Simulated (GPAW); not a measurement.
# How the form of the self-energy moves the gap of BN (Qingsongite)

Aim: compare treatments of exchange, screening and correlation for the gap of BN (Qingsongite).

Method: PBE and many-body steps on it, plane waves, in GPAW 26.7.0.

**1. The structure**

The structure is cubic, space group F-43m (No. 216). The conventional cell has a = 3.615 Å, b = 3.615 Å, c = 3.615 Å, α = 90.00°, β = 90.00°, γ = 90.00°. Nearest to B lie 4 N at 1.57 Å. Nearest to N lie 4 B at 1.57 Å. Farther neighbours and most contacts between anions are not listed.

Structure file:

```cif
data_structure
_symmetry_space_group_name_H-M 'F-43m'
_symmetry_Int_Tables_number 216
_cell_length_a 3.6150
_cell_length_b 3.6150
_cell_length_c 3.6150
_cell_angle_alpha 90.000
_cell_angle_beta 90.000
_cell_angle_gamma 90.000
_cell_volume 47.24
loop_
_atom_site_label
_atom_site_type_symbol
_atom_site_symmetry_multiplicity
_atom_site_Wyckoff_symbol
_atom_site_fract_x
_atom_site_fract_y
_atom_site_fract_z
_atom_site_occupancy
B1 B 4 a 0.00000 0.00000 0.00000 1
N1 N 4 d 0.25000 0.25000 0.75000 1
```

The cell and positions come from the Crystallography Open Database and are kept as given unless a step says otherwise.

**2. Empty states on the mesh, 8×8×8 mesh, 72 bands**

This step: GPAW 26.7.0; DFT, PBE, plane waves, PAW.

The sums over transitions need many empty states on a uniform mesh; this step solves for them.

File run.py:

```python
import json
import numpy as np
from gpaw.mpi import world
from gpaw import GPAW

calc = GPAW('gs.gpw').fixed_density(kpts={'size': (8, 8, 8), 'gamma': True},
    parallel={'domain': 1, 'band': 1},
    txt='nscf.txt')
calc.diagonalize_full_hamiltonian(nbands=72)
calc.write('full.gpw', mode='all')
res = {}
kpts = calc.get_ibz_k_points()
res['kpts'] = kpts
res['eigenvalues'] = [calc.get_eigenvalues(kpt=k) for k in range(len(kpts))]
res['n_electrons'] = calc.get_number_of_electrons()

if world.rank == 0:
    with open('result.json', 'w') as f:
        json.dump(res, f, default=lambda x: x.tolist())
```

Launch:

```sh
mpirun -n 4 gpaw python run.py
```

Numbers of over 12 decimals in the logs are rounded to 6 here.

The program printed:

```text
Diagonalizing LCAO Hamiltonian
Converting LCAO to pw mode
convergence criteria:
- Maximum integral of absolute [eigenst]ate change: 4e-08 eV^2 / valence electron
maximum number of iterations: 100

SCF iterations
|iter     |     time |      energy | eigst |  dens |
|iter:   1|  |             | +1.31 |       |
|iter:   2|  |             | -0.43 |       |
|iter:   3|  |             | -2.62 |       |
|iter:   4|  |             | -4.35 |       |
|iter:   5|  |             | -6.15 |       |
|iter:   6|  |             | -7.59c|       |
SCF steps: 6
  __  _  _
 | _ |_)|_||  |
 |__||  | ||/\| - 26.7.0

Input parameters:
  mode=PW(ecut=600.0),
  convergence={'density': 1e-06, 'bands': -3},
  gpts=array([15, 15, 15]),
  kpts=MonkhorstPack(size=(8, 8, 8), gamma=True),
  maxiter=100,
  nbands=11,
  occupations=Occupations(name='fermi-dirac', width=0.001, fixmagmom=False),
  parallel={'domain': 1, 'band': 1},
  xc=XC(name='PBE')
Matrix size: 411x411
# Writing to full.gpw (mode='all')
  [... matrices ...]

timing:  # [seconds]
  Total: 0.762  # ━━━━━━━━━━━━━━━━━━━━━━━━━━━━━━━━━━━━━━━━━━━━━━━━━━━━━━━━━━━
```

Elapsed: 4.3 s, on 4 MPI ranks of Intel Xeon Platinum 8375C at 2.90GHz (Ice Lake), shared host; peak memory 0.68 GiB.

Numbers from this step:

```yaml
gap: 4.457 eV
k_of_the_valence_top: 0, 0, 0
k_of_the_conduction_bottom: 0.5, 0.5, 0
least_direct_gap: 8.828 eV
k_points_computed: 29
lowest_point_of_the_top_converged_band_above_the_valence_top: 164.9556 eV
```

On this mesh the gap is 4.457 eV.

**3. G0W0, Godby-Needs plasmon pole**

G0W0 replaces the xc potential by the self-energy, built once from these orbitals. Only a window of levels is corrected, while the sums run over the empty bands that the input names.

This step: G0W0 with a vertex from the rALDA kernel on PBE, plane waves, PAW.

File run.py:

```python
import json
import numpy as np
from gpaw.mpi import world
from gpaw.response.g0w0 import G0W0

gw = G0W0('full.gpw',
    filename='gw',
    kpts=[0, 24],
    bands=(2, 6),
    ecut=175,
    nbands=62,
    integrate_gamma='WS',
    ppa=True,
    xc='rALDA',
    fxc_mode=None,
    fxc_modes=['GWP', 'GWS', 'GWG'],
    do_GW_too=True)
gw.calculate()
res = {mode: {k: v for k, v in r.items() if k != 'sigma_eskwn'}
       for mode, r in gw.all_results.items()}

if world.rank == 0:
    with open('result.json', 'w') as f:
        json.dump(res, f, default=lambda x: x.tolist())
```

Launch:

```sh
mpirun -n 4 gpaw python run.py
```

The program printed:

```text
Using integrator: PointIntegrator
FrequencyGridDescriptor(from 0.000+0.000j to 0.000+27.211j eV, 2 points)
Nonperiodic BCs:  [False False False]
Using integrator: PointIntegrator
FrequencyGridDescriptor(from 0.000+0.000j to 0.000+27.211j eV, 2 points)
Nonperiodic BCs:  [False False False]
  ___  _ _ _
 |   || | | |
 | | || | | |
 |__ ||_____|
 |___|

BZ k-points: Symmetries present (total): 24

  [... matrices ...]
512 k-points: 8 x 8 x 8 Monkhorst-Pack grid + [1/16,1/16,1/16]
29 k-points in the irreducible part of the Brillouin zone
       k-points in crystal coordinates                weights
   0:     0.00000000    0.00000000    0.00000000          1/512
   1:     0.12500000    0.12500000    0.00000000          6/512
   2:     0.12500000    0.12500000    0.12500000          8/512
   3:     0.25000000    0.12500000    0.12500000         12/512
   4:     0.25000000    0.25000000    0.00000000          6/512
   5:     0.25000000    0.25000000    0.12500000         24/512
   6:     0.25000000    0.25000000    0.25000000          8/512
   7:     0.37500000    0.25000000   -0.37500000         24/512
   8:     0.37500000    0.25000000    0.12500000         24/512
   9:     0.37500000    0.25000000    0.25000000         24/512
          ...
  28:     0.50000000    0.50000000    0.50000000          4/512

Distributing spins, k-points and bands (1 x 2 x 4) over 4 processes
Number of blocks: 1

Quasi particle states:
k-points (IBZ indices): [0, 24]
Band range: (2, 6)
  [... matrices ...]
Computational parameters:
Plane wave cut-off: 175 eV
Number of bands: 62
Coulomb cutoff: None
Broadening: 0.1 eV

fxc modes: GW, GWG, GWP, GWS
Kernel: rALDA
Using Godby-Needs plasmon-pole approximation:
  Fitting energy: i*E0, E0 = 1.000 Hartree
Summing all q:

Calculating screened Coulomb potential
No Coulomb truncation
FrequencyGridDescriptor(from 0.000+0.000j to 0.000+27.211j eV, 2 points)
Removing empty qpoint cache files...

Calculating chi0 body with:
    Ground state adapter containing:
    Number of spins: 1
    Number of kpoints: 512
    Number of irreducible kpoints: 29
    Number of completely occupied states: 4
    Number of partially occupied states: 4
    Occupied states memory: 0.205994 M / cpu

    Linear response parametrization:
    q_c: [0.0, 0.0, 0.0]
    Number of frequency points: 2
    Planewave cutoff: 175.0
    Number of bands: 62
    Number of planewaves: 59
    Broadening (eta): 1e-06
    comm.size: 4
    kncomm.size: 4
    blockcomm.size: 1

    Memory estimate of potentially large arrays:
        chi0_wGG: 0.106232 M / cpu
Integrating chi0 body.

Symmetries of q_c:
    Direct symmetries (Uq -> q): 24
    Indirect symmetries (TUq -> q): 24
In total 48 allowed symmetries.

  [... matrices ...]
29 groups of equivalent kpoints. 94.3359375% reduction.

Integral kind: response function
Integrating chi0 head and wings.

Symmetries of q_c:
    Direct symmetries (Uq -> q): 24
    Indirect symmetries (TUq -> q): 24
In total 48 allowed symmetries.

  [... matrices ...]
29 groups of equivalent kpoints. 94.3359375% reduction.

Integral kind: response function wings
Calculating rALDA kernel at 175.0 eV cutoff
q point 0 complete
q point 1 complete
q point 2 complete
q point 3 complete
q point 4 complete
q point 5 complete
[...]
q point 11 complete
q point 12 complete
q point 13 complete
[... the further q-points ...]

Results:
f:      Occupation numbers
eps:     KS-eigenvalues [eV]
vxc:     KS vxc [eV]
exx:     Exact exchange [eV]
sigma:   Self-energies [eV]
dsigma:  Self-energy derivatives
Z:       Renormalization factors
qp:      QP-energies [eV]

k-point 0 (0): (0.000, 0.000, 0.000)                GWP
band       f     eps     vxc     exx   sigma  dsigma       Z      qp
                                                                  GWP
   2   1.000  10.095 -19.276 -22.790   2.575  -0.223   0.818   9.327
   3   1.000  10.095 -19.276 -22.790   2.575  -0.223   0.818   9.327
   4   0.000  18.923 -14.662  -7.966  -5.350  -0.198   0.835  20.047
   5   0.000  18.923 -14.662  -7.966  -5.350  -0.198   0.835  20.047
                                                                  GWS
   2   1.000  10.095 -19.276 -22.790   2.790  -0.193   0.838   9.488
   3   1.000  10.095 -19.276 -22.790   2.790  -0.193   0.838   9.488
[...]
GWG
[...]
GW
[...]
k-point 1 (24): (0.500, 0.500, 0.000)                GWP
band       f     eps     vxc     exx   sigma  dsigma       Z      qp
                                                                  GWP
[...]
GWS
[...]
GWG
[...]
GW
[...]
3   1.000   5.196 -17.087 -22.204   3.555  -0.225   0.816   3.921
   4   0.000  14.552 -13.270  -8.053  -4.386  -0.170   0.855  15.263
   5   0.000  19.330 -13.926  -7.948  -4.949  -0.175   0.851  20.205
```

Wall time 93 s (4 MPI ranks); peak memory 1.2 GiB; 6.2 min of CPU time.

Numbers from this step:

```
gap with the vertex in the polarisability    : 5.792 eV
gap with the vertex in the self-energy       : 6.266 eV
gap with the vertex in both                  : 6.104 eV
G0W0 gap on the points computed              : 5.970 eV
least direct G0W0 gap on the computed points : 10.95 eV
Z at the valence top                         : 0.8267
Z at the conduction bottom                   : 0.8546
starting gap on the mesh                     : 4.457 eV
k of the valence top                         : 0, 0, 0
k of the conduction bottom                   : 0.5, 0.5, 0
```

The gap on the mesh goes from 4.46 eV to 5.97 eV, a correction of +1.51 eV.

**4. G0W0 with rALDA vertex**

Changes to run.py since step 3:

```diff
@@ -9,4 +9,4 @@
     bands=(2, 6),
-    ecut=175,
-    nbands=62,
+    ecut=105,
+    nbands=28,
     integrate_gamma='WS',
@@ -14,5 +14,3 @@
     xc='rALDA',
-    fxc_mode=None,
-    fxc_modes=['GWP', 'GWS', 'GWG'],
-    do_GW_too=True)
+    fxc_mode='GWG')
 gw.calculate()
```

Launch:

```sh
mpirun -n 4 gpaw python run.py
```

The program printed:

```text
Using integrator: PointIntegrator
FrequencyGridDescriptor(from 0.000+0.000j to 0.000+27.211j eV, 2 points)
Nonperiodic BCs:  [False False False]
Using integrator: PointIntegrator
FrequencyGridDescriptor(from 0.000+0.000j to 0.000+27.211j eV, 2 points)
Nonperiodic BCs:  [False False False]
  ___  _ _ _
 |   || | | |
 | | || | | |
 |__ ||_____|
 |___|

BZ k-points: Symmetries present (total): 24

  [... matrices ...]
512 k-points: 8 x 8 x 8 Monkhorst-Pack grid + [1/16,1/16,1/16]
29 k-points in the irreducible part of the Brillouin zone
       k-points in crystal coordinates                weights
   0:     0.00000000    0.00000000    0.00000000          1/512
   1:     0.12500000    0.12500000    0.00000000          6/512
   2:     0.12500000    0.12500000    0.12500000          8/512
[...]
9:     0.37500000    0.25000000    0.25000000         24/512
          ...
  28:     0.50000000    0.50000000    0.50000000          4/512

Distributing spins, k-points and bands (1 x 2 x 4) over 4 processes
Number of blocks: 1

Quasi particle states:
k-points (IBZ indices): [0, 24]
Band range: (2, 6)
  [... matrices ...]
Computational parameters:
Plane wave cut-off: 105 eV
Number of bands: 28
Coulomb cutoff: None
Broadening: 0.1 eV

fxc modes: GWG
Kernel: rALDA
Using Godby-Needs plasmon-pole approximation:
  Fitting energy: i*E0, E0 = 1.000 Hartree
Summing all q:

Calculating screened Coulomb potential
No Coulomb truncation
FrequencyGridDescriptor(from 0.000+0.000j to 0.000+27.211j eV, 2 points)
Removing empty qpoint cache files...

Calculating chi0 body with:
    Ground state adapter containing:
    Number of spins: 1
    Number of kpoints: 512
    Number of irreducible kpoints: 29
    Number of completely occupied states: 4
    Number of partially occupied states: 4
    Occupied states memory: 0.205994 M / cpu

    Linear response parametrization:
    q_c: [0.0, 0.0, 0.0]
    Number of frequency points: 2
    Planewave cutoff: 105.0
    Number of bands: 28
    Number of planewaves: 27
    Broadening (eta): 1e-06
    comm.size: 4
    kncomm.size: 4
    blockcomm.size: 1

    Memory estimate of potentially large arrays:
        chi0_wGG: 0.022247 M / cpu
Integrating chi0 body.

Symmetries of q_c:
    Direct symmetries (Uq -> q): 24
    Indirect symmetries (TUq -> q): 24
In total 48 allowed symmetries.

  [... matrices ...]
29 groups of equivalent kpoints. 94.3359375% reduction.

Integral kind: response function
Integrating chi0 head and wings.

Symmetries of q_c:
    Direct symmetries (Uq -> q): 24
    Indirect symmetries (TUq -> q): 24
In total 48 allowed symmetries.

  [... matrices ...]
29 groups of equivalent kpoints. 94.3359375% reduction.

Integral kind: response function wings
Calculating rALDA kernel at 105.0 eV cutoff
q point 0 complete
q point 1 complete
q point 2 complete
[...]
q point 12 complete
q point 13 complete
[... the further q-points ...]

Results:
f:      Occupation numbers
eps:     KS-eigenvalues [eV]
vxc:     KS vxc [eV]
exx:     Exact exchange [eV]
sigma:   Self-energies [eV]
dsigma:  Self-energy derivatives
Z:       Renormalization factors
qp:      QP-energies [eV]

k-point 0 (0): (0.000, 0.000, 0.000)                GWG
band       f     eps     vxc     exx   sigma  dsigma       Z      qp
                                                                  GWG
   2   1.000  10.095 -19.276 -22.790   3.171  -0.200   0.834   9.809
   3   1.000  10.095 -19.276 -22.790   3.171  -0.200   0.834   9.809
   4   0.000  18.923 -14.662  -7.966  -4.537  -0.176   0.850  20.759
[...]
k-point 1 (24): (0.500, 0.500, 0.000)                GWG
band       f     eps     vxc     exx   sigma  dsigma       Z      qp
                                                                  GWG
[...]
4   0.000  14.552 -13.270  -8.053  -3.854  -0.158   0.863  15.729
   5   0.000  19.330 -13.926  -7.948  -4.365  -0.165   0.859  20.715
```

The job ended after 26 s (4 MPI ranks; peak memory 1.1 GiB; 1.7 min of CPU time).

This step gave:

```
quasiparticle gap on the points computed              : 5.920 eV
least direct quasiparticle gap on the computed points : 10.95 eV
Z at the valence top                                  : 0.8335
Z at the conduction bottom                            : 0.8633
starting gap on the mesh                              : 4.457 eV
k of the valence top                                  : 0, 0, 0
k of the conduction bottom                            : 0.5, 0.5, 0
```

Against G0W0 in GPAW (8×8×8 mesh, 62 bands, screening to 175 eV, Godby-Needs plasmon pole), the gap moves by −0.050 eV.

**5. Side by side**

Times are wall times on 4 MPI ranks of Intel Xeon Platinum 8375C at 2.90GHz (Ice Lake), shared host, good to a factor of about two.

| run | mesh | bands | screening cutoff (eV) | DFT gap (eV) | gap on the mesh (eV) | direct (eV) | time |
| --- | --- | --- | --- | --- | --- | --- | --- |
| G0W0, Godby-Needs plasmon pole | 8×8×8 | 62 | 175 | 4.457 | 5.970 | 10.953 | 93 s |
| G0W0 with rALDA vertex | 8×8×8 | 28 | 105 | 4.457 | 5.920 | 10.950 | 26 s |

**6. Summary of results**

```yaml
g0w0_godby_needs_plasmon_pole: 5.970 eV
g0w0_with_ralda_vertex: 5.920 eV
known_limits: not at the basis limit
```

**Reading.** G0W0 with rALDA vertex: −0.050 eV against G0W0, Godby-Needs plasmon pole, at other bands or cutoff, so not like for like. With the rALDA kernel as a vertex the gap is 5.79 eV (in the polarisability), 6.27 eV (in the self-energy) and 6.10 eV (in both), against 5.97 eV without. Bands and cutoff are finite, so the gap is not at the basis limit. The miss can reach some tenths of an eV and take either sign; the mesh is an error of its own. These stock PAW sets were not made for GW. In the G0W0 runs levels were corrected at 2 k points alone, so a gap called «on the mesh» is the least over those, and an edge elsewhere would be missed.

[Paths, hosts, dates, memory and timing lines, banners, echoed tables and standing remarks are left out of the program output.]

[Logs are printed without paths, hosts, clocks, repeated set-up lines and the standing remarks that a program may print on its own settings, such as how far it seeks lower states.]

[Runs of the session that timed out or met a known fault of the program may be left out.]

[Hosts, paths, dates, database ids (printed as entryN), source tags and the programs' standing remarks are cut or masked in the printed files.]
